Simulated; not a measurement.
**Decaying states in the gap of SiGe**

How good a tunnel barrier is SiGe, and along which direction does it leak most?

Method: PBE DFT, plane waves, PAW files, in the first sound run; inputs show where later runs differ.

### 1. Starting point

The structure is hexagonal, space group P6_3mc (No. 186). Conventional cell: a = 3.904 Å, b = 3.904 Å, c = 6.451 Å, α = 90.00°, β = 90.00°, γ = 120.00°. Nearest to Si lie 4 Ge at 2.40 to 2.41 Å. Nearest to Ge lie 4 Si at 2.40 to 2.41 Å. Farther neighbours are not listed.

Coordinates:

```cif
data_structure
_symmetry_space_group_name_H-M 'P 1'
_symmetry_Int_Tables_number 1
_cell_length_a 3.9045
_cell_length_b 3.9045
_cell_length_c 6.4508
_cell_angle_alpha 90.000
_cell_angle_beta 90.000
_cell_angle_gamma 120.000
_cell_volume 85.17
loop_
_atom_site_label
_atom_site_type_symbol
_atom_site_fract_x
_atom_site_fract_y
_atom_site_fract_z
_atom_site_occupancy
Si1 Si 0.66667 0.33333 0.87461 1
Si2 Si 0.33333 0.66667 0.37461 1
Ge3 Ge 0.66667 0.33333 0.50039 1
Ge4 Ge 0.33333 0.66667 0.00039 1
```

### 2. Band edges

The energy window and the wavevectors of the next steps follow from the band edges, so these are searched first, off the mesh as well.

input.yaml

```yaml
crystal:
  lattice:
    - [3.9044512986, 0.0, 0.0]
    - [-1.9522256493, 3.3813540124, 0.0]
    - [0.0, 0.0, 6.450783]
  atoms:
    - { symbol: Si, position: [0.6666666667, 0.3333333333, 0.874607] }
    - { symbol: Si, position: [0.3333333333, 0.6666666667, 0.374607] }
    - { symbol: Ge, position: [0.6666666667, 0.3333333333, 0.500392] }
    - { symbol: Ge, position: [0.3333333333, 0.6666666667, 0.000392] }
kpoints:
  mp_grid: { grid: [7, 7, 4] }
  band_path: { path: [VBM, CBM], npoints: 30 }
scf:
  occupations: { method: fixed }
hamiltonian:
  xc: pbe
output:
  eigenvalues: true
```

The run is started by

```sh
> dft run input.yaml --threads 2 --pin off --max-ram 4096MiB --backend cpu --events-out ev --progress --plain --runs-dir out
```

Numbers of over 12 decimals in the logs are rounded to 6 here.

What it wrote:

```text
Engine: dft, aarch64-unknown-linux-gnu
Pseudopotentials: kind: paw
Pseudopotential: Si, paw, valence charge 4, recommended cutoff 420 eV (normal), Si.paw
Pseudopotential: Ge, paw, valence charge 14, recommended cutoff 420 eV (normal), Ge.paw
Functional definition: PBE
  parameter kappa = 0.804
  parameter beta = 0.066725
  exchange = pbe_x(kappa = kappa, mu = beta*pi^2/3)
  correlation = pbe_c(beta = beta)
Crystal: 4 atoms, lattice volume = 85.165 Å³
Basis set: ecut = 420 eV, 1689 PW (Γ)
Bands: 22, of which v1, the nominal top of the filled ones, is band 18 counted from 1 (17 counted from 0)
Symmetry: 12 space group operations
Space group: P63mc (ITA 186), of the structure as read, at distance tolerance 4.4e-5 Å
k-points: 24 of 196 (time reversal used)
Non-local potential: Si, projectors of the file, l = 0: 2, l = 1: 2, l = 2: 2
Non-local potential: Ge, projectors of the file, l = 0: 2, l = 1: 2, l = 2: 3, l = 3: 1
PAW form: soft (Blöchl's): semilocal exchange-correlation on the pseudo side does not see the compensation charge
PAW one-centre angular grid: Si, 110 points (default); XC on 64 Gauss nodes
PAW one-centre angular grid: Ge, 590 points (default); XC on 64 Gauss nodes
Initial density: superposition of atomic densities (neutral atoms: chi_scale 0, normalization atom), corrected by the library's trained network
Initial wavefunctions: pseudopotential atomic-orbital guess
Functional: x = pbe(κ = 0.804, μ = 0.219515), c = pbe(β = 0.066725)
SCF iter   1: F=—  HF=-9861.403505 eV  |F-HF|=—  |Δ(HF+E_count)|=         —  Δρ=1.12e-3  dr2=1.25e-3  ethr=1.77e-3  ⟨swp⟩=4.1  Hψ=2162  notcnv=0  defer=46
preconditioner: auto → Resta (q_TF=auto, 2.364 Å⁻¹)  ε∞=5.0  [insulator: Δε(μ)=0.470 eV  Ē_g=8.085 eV  n_scr=22 (ndim 8)  ℏωp=16.1 eV  f_vac=0.013  ε∞_Penn≈5.0]
SCF iter   2: F=—  HF=-9861.402603 eV  |F-HF|=—  |Δ(HF+E_count)|=   9.01e-4  Δρ=8.52e-4  dr2=5.13e-4  ethr=3.47e-6  ⟨swp⟩=2.0  Hψ=1200  notcnv=0  defer=48
SCF iter   3: F=—  HF=-9861.402577 eV  |F-HF|=—  |Δ(HF+E_count)|=   2.64e-5  Δρ=3.33e-4  dr2=9.93e-5  ethr=1.42e-6  ⟨swp⟩=2.0  Hψ=1006  notcnv=0  defer=48
SCF iter   4: F=—  HF=-9861.402626 eV  |F-HF|=—  |Δ(HF+E_count)|=   4.86e-5  Δρ=1.30e-4  dr2=1.00e-5  ethr=2.76e-7  ⟨swp⟩=2.0  Hψ=730  notcnv=0  defer=29
SCF iter   5: F=—  HF=-9861.402628 eV  |F-HF|=—  |Δ(HF+E_count)|=   2.39e-6  Δρ=4.34e-5  dr2=1.39e-6  ethr=2.78e-8  ⟨swp⟩=2.0  Hψ=936  notcnv=0  defer=36
SCF iter   6: F=-9861.402630 eV  HF=-9861.402630 eV  |F-HF|=2.01e-8  |Δ(HF+E_count)|=   1.96e-6  Δρ=9.92e-6  dr2=4.11e-8  ethr=2.78e-10  ⟨swp⟩=4.3  Hψ=2298  notcnv=0
SCF 1 converged in 6 iterations: F = -9861.402630 eV  dr2 = 4.11e-8
  greatest PAW one-centre occupation: 0.998 electrons in one spin orbital (limit 2), on the Ge atom at site 3 (counted from 0), in its partial waves of l = 2
NSCF: frozen V_eff on 28 k-points
NSCF: frozen V_eff on 28 k-points
[...]
SCF converged after 6 iterations
Free energy (F): -9861.402630 eV
Harris-Foulkes:  -9861.402630 eV  (|F-HF|=2.01e-8)
Internal energy: -9861.402630 eV  (E = F + TS)
E sigma→0 (E₀):  -9861.402630 eV
Fermi energy:    7.701358 eV
--- Per-component energies (eV) ---
  E_band       = -302.404539
  E_kinetic    = 303.864560
  E_local      = -5302.138432  (includes V_loc(G=0)·N_el)
  E_nonlocal   = 890.069747
  E_hartree    = 2330.887617
  E_xc         = -261.610079
  E_vxc        = -222.898519  (∫ρ·V_xc dr)
  E_paw        = -5066.408060  (= ΣΔE_a)
  E_vpaw       = -633.089141  (= ΣTr[D̂ρ^β])
  E_aug_tail   = 0.000663  (compensation charges beyond the density's cutoff)
  E_ewald      = -2756.068646
  E_smearing   = -0.000000  (= −TS)
  E_closure    = -0.000000  (closes the sum)
  Σ components = -9861.402630   (vs F -9861.402630, Δ=0.00e0)
--- Band table (eV; the first three rows and the last of 24) ---
  k-point 0: bands = [... 14 lower, 6.1304, 7.3964, 7.7014, 7.7014, 8.1673, 9.1964, 9.7704, 9.7704]
  k-point 1: bands = [... 14 lower, 6.2915, 6.2915, 7.3488, 7.3488, 8.3706, 9.7778, 10.1127, 10.1127]
  k-point 2: bands = [... 14 lower, 6.7427, 6.7427, 6.7427, 6.7427, 8.9572, 8.9572, 10.8142, 10.8142]
  k-point 23: bands = [... 14 lower, 3.4283, 3.4283, 5.5229, 5.5229, 9.1732, 9.1732, 11.6819, 11.6819]
```

The job ended after 20 s (2 threads of Arm Neoverse N1, shared host; peak memory 0.3 GiB; 36 s of CPU time).

This step gave:

* free energy: -9861.4026 eV
* Fermi energy: 7.701 eV
* gap on the k-mesh: 0.4659 eV
* gap on path: 0.4513 eV, by band count; negative where bands overlap
* direct gap on path: 0.4659 eV
* edge places on path: 0, 0.9291 1/A along the path

The electronic bands at the labelled points (eV, zero at the Fermi level (highest filled level under fixed occupations); v1 is the highest filled band, c1 the lowest empty one):

```
  point     v4     v3     v2     v1    c1    c2    c3    c4
    VBM  -1.57  -0.30   0.00   0.00  0.47  1.50  2.07  2.07
halfway  -3.60  -2.53  -1.42  -0.92  0.98  2.39  3.08  3.27
    CBM  -4.72  -3.15  -2.98  -1.52  0.45  2.02  3.29  3.36
```

The electronic bands as a text plot (rows in eV, shown from -8.0 to 2.1 only; labels by their first letter):

```
    1.9 |++++++++++++++++                                ++++++++
    1.4 |+++++       ++++++
    1.0 |       +++++      +++++++++++++++++
    0.6 |+++++++                            +++++++++++++++++++++
    0.2 |*****
   -0.2 |******************
   -0.7 |       ********************
   -1.1 |          **        *****  ***********
   -1.5 |********    ****         ********     ******************
   -1.9 |   ***************               *****
   -2.3 |        **        ***********         ******
   -2.8 |          ****       **      ***********    ***********
   -3.2 |              ****     ****             ****************
   -3.6 |                  ***      **
   -4.0 |                     ****    ****
   -4.4 |                         ******  ***
   -4.9 |                               *************************
   -5.3 |                                      ****
   -5.7 |                                          ******
   -6.1 |                                                *****
   -6.5 |                                                     ***
   -7.0 |
   -7.4 |***********************************
   -7.8 |                                   *******
         V                                                      C
```

The searched edges give 0.451 eV, against 0.466 eV on the mesh.

### 3. Decaying states in the gap, plane (100), k-mesh 7×4×7

This step: PBE DFT, plane waves, PAW files; complex bands by layer matching along the plane's normal.

The same crystal is laid in a cell whose first two vectors span the (100) plane (indices of the standard conventional cell, whose axes can be ordered otherwise than in the bulk input). At fixed energy and wavevector in the plane the solver finds all kz, real and complex. A few wavevectors are listed, (0, 0), (-0.5, 0) and (0.5, 0) (two of them one point) in units of the plane's reciprocal vectors; the slowest state needn't be among them.

input.yaml

```yaml
crystal:
  lattice:
    - [3.9044512986, 0.0, 0.0]
    - [0.0, 6.450783, 0.0]
    - [1.9522256493, 0.0, 3.3813540124]
  atoms:
    - { symbol: Si, position: [0.6666666667, 0.125393, 0.6666666667] }
    - { symbol: Si, position: [0.3333333333, 0.625393, 0.3333333333] }
    - { symbol: Ge, position: [0.6666666667, 0.499608, 0.6666666667] }
    - { symbol: Ge, position: [0.3333333333, 0.999608, 0.3333333333] }
kpoints:
  mp_grid: { grid: [7, 4, 7] }
scf:
  occupations: { method: fixed }
hamiltonian:
  xc: pbe
output:
  eigenvalues: true
  transmission:
    leads: [[0, 0]]
    kpoints: [[0.0, 0.0], [-0.5, 0.0], [0.5, 0.0]]
    e_range: [-1.0, 1.45]
    de: 0.06
```

What it wrote:

```text
[...]
Crystal: 4 atoms, lattice volume = 85.165 Å³
Basis set: ecut = 420 eV, 1689 PW (Γ)
Bands: 22, of which v1, the nominal top of the filled ones, is band 18 counted from 1 (17 counted from 0)
Symmetry: 12 space group operations
[...]
k-points: 24 of 196 (time reversal used)
[...]
SCF iter   1: F=—  HF=-9861.403508 eV  |F-HF|=—  |Δ(HF+E_count)|=         —  Δρ=1.12e-3  dr2=1.25e-3  ethr=1.77e-3  ⟨swp⟩=4.1  Hψ=2162  notcnv=0  defer=46
[...]
SCF iter   6: F=-9861.402630 eV  HF=-9861.402630 eV  |F-HF|=1.92e-8  |Δ(HF+E_count)|=   1.96e-6  Δρ=9.88e-6  dr2=4.08e-8  ethr=2.78e-10  ⟨swp⟩=4.3  Hψ=2322  notcnv=0
SCF 1 converged in 6 iterations: F = -9861.402630 eV  dr2 = 4.08e-8
[...]
transmission: 5 of 15 steps passed
transmission: 10 of 15 steps passed
transmission: 15 of 15 steps passed
SCF converged after 6 iterations
Free energy (F): -9861.402630 eV
[...]
Internal energy: -9861.402630 eV  (E = F + TS)
E sigma→0 (E₀):  -9861.402630 eV
Fermi energy:    7.701358 eV
[...]
--- Band table (eV; the first three rows and the last of 24) ---
  k-point 0: bands = [... 14 lower, 6.1304, 7.3964, 7.7014, 7.7014, 8.1673, 9.1964, 9.7704, 9.7704]
  k-point 1: bands = [... 14 lower, 5.6941, 5.8669, 7.0071, 7.2925, 8.9571, 9.8070, 10.3849, 10.4112]
  k-point 2: bands = [... 14 lower, 3.5477, 5.0114, 5.9929, 6.6328, 8.5703, 10.0664, 10.8528, 11.0544]
  k-point 23: bands = [... 14 lower, 3.4283, 3.4283, 5.5229, 5.5229, 9.1732, 9.1732, 11.6819, 11.6819]
--- Transmission ---
  basis      : 221 plane waves across, 5 finite elements along
  points     : 3, as listed
  energies   : 41 from -1.000000 to 1.400000 eV about the Fermi level, 0.060000 eV apart; the leads are filled to 0.232972 eV, and channels, transmission and decay are at 0.260000 eV
  crystal 0  : Si2Ge2, at the sites [0, 0], period 3.3814 Å: whole cells are its period
    offset         : up to 0.0000 Å between an atom of the period and one for which it stands
    channels       : 0.000000e0 a spin
    conductance    : none, the energies end too early or step too widely for 300 K: set another output.transmission.e_range or a lower de, or, where they end at an eighth of basis.ecutwfc, a higher one
    slowest decay  : 0.0654 /Å at (0.0000, 0.0000)
```

Wall time 64 s (2 threads); peak memory 0.59 GiB; 1.9 min of CPU time.

This step gave:

- level to which the leads are filled: 0.2330 eV from the Fermi level
- decay constant at the filling level, zone centre: 0.06544 Å⁻¹
- decay constant at the filling level, slowest listed point: 0.0654 Å⁻¹

K parallel (0, 0); values up to 1.5 1/Å, a degenerate pair printed once or twice; energies at which all values exceed this have no row. The Im kz of the slowest decaying states by energy, zero at the highest filled level on the SCF mesh:

```
energy (eV)  decay 1 (Å⁻¹)  decay 2 (Å⁻¹)  decay 3 (Å⁻¹)  decay 4 (Å⁻¹)
     -1.000         0.0959          0.234          0.599          0.927
     -0.820          0.103          0.256          0.564          0.900
     -0.640          0.107          0.272          0.527          0.873
     -0.460          0.107          0.283          0.487          0.845
     -0.340          0.106          0.289          0.457          0.825
     -0.160         0.0987          0.165          0.294          0.407
      0.020         0.0194         0.0527         0.0894          0.250
      0.200         0.0581         0.0735          0.159          0.271
      0.380         0.0444         0.0753          0.148          0.211
      0.560         0.0851          0.246          0.284          0.541
      0.740         0.0898          0.273          0.543          0.619
      0.860         0.0903          0.276          0.543          0.591
      1.040         0.0868          0.263          0.291          0.541
      1.220         0.0762          0.244          0.303          0.497
      1.400         0.0507         0.0879          0.222          0.311
```

K parallel (0, 0). Table of Re kz of states that move upwards by energy, zero at the highest filled level on the SCF mesh:

```
energy (eV)  channel 1 (Å⁻¹)  channel 2 (Å⁻¹)  channel 3 (Å⁻¹)
     -1.000           -0.500           -0.358           -0.171
     -0.940           -0.474           -0.342           -0.164
     -0.880           -0.449           -0.324           -0.157
     -0.820           -0.425           -0.306           -0.150
     -0.760           -0.401           -0.287           -0.143
     -0.700           -0.378           -0.267           -0.135
     -0.640           -0.355           -0.246           -0.128
     -0.520           -0.309           -0.197           -0.113
     -0.460           -0.286           -0.167           -0.104
     -0.400           -0.262           -0.131          -0.0960
     -0.340           -0.238          -0.0879          -0.0787
     -0.280           -0.212          -0.0783                -
     -0.220           -0.185          -0.0684                -
     -0.160           -0.155          -0.0574                -
     -0.100           -0.121          -0.0447                -
     -0.040          -0.0754          -0.0278                -
      0.020                -                -                -
      0.080                -                -                -
      0.140                -                -                -
      0.260                -                -                -
      0.320                -                -                -
      0.380                -                -                -
      0.440                -                -                -
      0.500           -0.804           0.0291                -
      0.560           -0.740           0.0493                -
      0.620           -0.691           0.0644                -
      0.680           -0.648           0.0775                -
      0.740           -0.609           0.0896                -
      0.800           -0.572            0.101                -
      0.860           -0.536            0.113                -
      0.920           -0.501            0.124                -
      1.040           -0.431            0.149                -
      1.100           -0.394            0.163                -
      1.160           -0.355            0.180                -
      1.220           -0.310            0.204                -
      1.280                -                -                -
      1.340                -                -                -
      1.400                -                -                -
```

K parallel (-0.5, 0); values up to 1.5 1/Å, a degenerate pair printed once or twice; energies at which all values exceed this have no row. Table of Im kz of the slowest decaying states by energy, zero at the highest filled level on the SCF mesh:

| energy (eV) | decay 1 (Å⁻¹) | decay 2 (Å⁻¹) | decay 3 (Å⁻¹) | decay 4 (Å⁻¹) |
| --- | --- | --- | --- | --- |
| -1.000 | 0.148 | 0.191 | 0.367 | 1.29 |
| -0.880 | 0.160 | 0.187 | 0.367 | 1.27 |
| -0.760 | 0.169 | 0.182 | 0.366 | 1.26 |
| -0.640 | 0.176 | 0.364 | 1.25 | 1.38 |
| -0.520 | 0.169 | 0.182 | 0.361 | 1.23 |
| -0.400 | 0.161 | 0.187 | 0.357 | 1.22 |
| -0.280 | 0.152 | 0.191 | 0.352 | 1.20 |
| -0.160 | 0.141 | 0.193 | 0.346 | 1.19 |
| -0.040 | 0.128 | 0.194 | 0.339 | 1.18 |
| 0.020 | 0.121 | 0.195 | 0.335 | 1.17 |
| 0.080 | 0.113 | 0.195 | 0.331 | 1.16 |
| 0.200 | 0.0943 | 0.195 | 0.322 | 1.14 |
| 0.320 | 0.0691 | 0.194 | 0.313 | 1.13 |
| 0.440 | 0.0204 | 0.192 | 0.302 | 1.11 |
| 0.560 | 0.189 | 0.289 | 1.10 | 1.25 |
| 0.680 | 0.185 | 0.276 | 1.08 | 1.24 |
| 0.800 | 0.180 | 0.260 | 1.06 | 1.23 |
| 0.920 | 0.175 | 0.243 | 1.05 | 1.21 |
| 1.040 | 0.168 | 0.223 | 1.03 | 1.20 |
| 1.160 | 0.161 | 0.200 | 1.01 | 1.18 |
| 1.280 | 0.152 | 0.173 | 0.995 | 1.17 |
| 1.400 | 0.139 | 0.141 | 0.976 | 1.16 |

K parallel (0.5, 0); values up to 1.5 1/Å, a degenerate pair printed once or twice; energies at which all values exceed this have no row. The Im kz of the slowest decaying states by energy, zero at the highest filled level on the SCF mesh:

```
energy (eV)  decay 1 (Å⁻¹)  decay 2 (Å⁻¹)  decay 3 (Å⁻¹)  decay 4 (Å⁻¹)
     -1.000          0.148          0.191          0.367           1.29
     -0.880          0.160          0.187          0.367           1.27
     -0.760          0.169          0.182          0.366           1.26
     -0.640          0.176          0.364           1.25           1.38
     -0.520          0.169          0.182          0.361           1.23
     -0.400          0.161          0.187          0.357           1.22
     -0.280          0.152          0.191          0.352           1.20
     -0.160          0.141          0.193          0.346           1.19
     -0.040          0.128          0.194          0.339           1.18
      0.020          0.121          0.195          0.335           1.17
      0.080          0.113          0.195          0.331           1.16
      0.200         0.0943          0.195          0.322           1.14
      0.320         0.0691          0.194          0.313           1.13
      0.440         0.0204          0.192          0.302           1.11
      0.560          0.189          0.289           1.10           1.25
      0.680          0.185          0.276           1.08           1.24
      0.800          0.180          0.260           1.06           1.23
      0.920          0.175          0.243           1.05           1.21
      1.040          0.168          0.223           1.03           1.20
      1.160          0.161          0.200           1.01           1.18
      1.280          0.152          0.173          0.995           1.17
      1.400          0.139          0.141          0.976           1.16
```

At the listed wavevectors the last open channel is at -0.04 eV and the next at +0.50 eV on the grid. At +0.26 eV, the grid energy nearest the filling level (the middle of the gap on the SCF mesh), the slowest state at the listed wavevectors decays with κ = 0.0654 Å⁻¹, its amplitude falling by e over 15 Å. Through 1 nm of this crystal that state's transmission falls by exp(−2 × 0.0654 Å⁻¹ × 10 Å) = 0.27.

[end of part 1 of 4]

[Logs are printed without paths, hosts, clocks, repeated set-up lines and the standing remarks that a program may print on its own settings, such as how far it seeks lower states.]

[Hosts, paths, dates, database ids (printed as entryN), source tags and the programs' standing remarks are cut or masked in the printed files.]
